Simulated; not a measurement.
## AlRu (Pm-3m): mode 4 T1u against volume, fitted and tested on a withheld row

System: AlRu (Pm-3m), 1 Al and 1 Ru in the cell. From the study “Phonons of AlRu (Pm-3m) against volume”.

Method: DFT PBEsol, scalar-relativistic, plane waves, PAW; PAW set soft_1. Settings shared by all rows: cutoff 420 eV. These are harmonic frequencies at zero temperature: anharmonic shifts, linewidths and thermal expansion are left out. The runs are without spin polarisation, although the cell has an odd electron count. The PAW files were made for PBE; the program adapts parts of them to the functional of the run, but their partial waves stay those of PBE, an approximation that was not tested in this session. Only the zone centre was solved, so an instability at another wavevector cannot show here.

Each mode is tracked from rest by its pattern, and modes that stay within 0.3 cm⁻¹ of each other stand once; shape and atoms are relaxed in each cell where symmetry leaves them free; all runs use 16×16×16 k points and Methfessel-Paxton smearing of 0.2 eV.

Computed values, one withheld:

```tsv
volume (Å³/atom)	mode 4 T1u (cm⁻¹)
11.861	388.9
12.124	374.6
12.388	360.8
12.652	347.3
12.915	334.2
13.047	327.8
13.179	321.5
13.442	?
13.706	296.9
13.969	285.1
```

Q: Choose a law, fit it, and give the withheld mode 4 T1u (volume = 13.442 Å³/atom).

**Law.** A mode obeys ln ω = const − γ ln V where its Grüneisen parameter γ is constant; over this range γ drifts, so a cubic in u = ln(V/13.047) is fitted. In symbols, ln ω = c0 + c1 u + c2 u² + c3 u³, with mode 4 T1u in cm⁻¹.

**Fit.** Least squares on 9 rows gives c0 = 5.7924, c1 = -1.9253, c2 = -1.6 and c3 = -2.21.

```tsv
volume (Å³/atom)	ln ω	computed	fit	computed − fit
11.861	5.9633	388.9	388.88	0.02
12.124	5.9259	374.6	374.62	-0.02
12.388	5.8883	360.8	360.75	0.05
12.652	5.8502	347.3	347.28	0.02
12.915	5.8117	334.2	334.23	-0.03
13.047	5.7924	327.8	327.80	0.00
13.179	5.7730	321.5	321.45	0.05
13.706	5.6934	296.9	296.90	0.00
13.969	5.6528	285.1	285.08	0.02
```

At u = 0 the slope gives γ = −c1 = 1.93, and γ changes by −2 c2 = 3.2 per unit of ln V.

**Prediction.** At volume = 13.442 Å³/atom, the fit gives ln ω = 5.7335, so the law predicts 309.05 cm⁻¹. The computed value is 309.0 cm⁻¹, within one unit of its last digit of the prediction. The row lies between fitted rows, so this is an interpolation.

Measured cost of this study's runs, whether or not they are used above (PBEsol, AlRu, 2 atoms, cutoff 420 eV), all on 4 threads of Arm Neoverse V2, shared host:

| run | k-mesh | runs | wall time |
| --- | --- | --- | --- |
| cell relaxation | 14×14×14 | 1 | 2.5 s |
| cell relaxation | 16×16×16 | 1 | 2.8 s |
| DFPT phonons | 16×16×16 | 10 | 6.9 to 9 s each |
| SCF | 16×16×16 | 9 | 0.75 to 0.92 s each |

[Logs are printed without paths, hosts, clocks, repeated set-up lines and the standing remarks that a program may print on its own settings, such as how far it seeks lower states.]

[Hosts, paths, dates, database ids (printed as entryN), source tags and the programs' standing remarks are cut or masked in the printed files.]
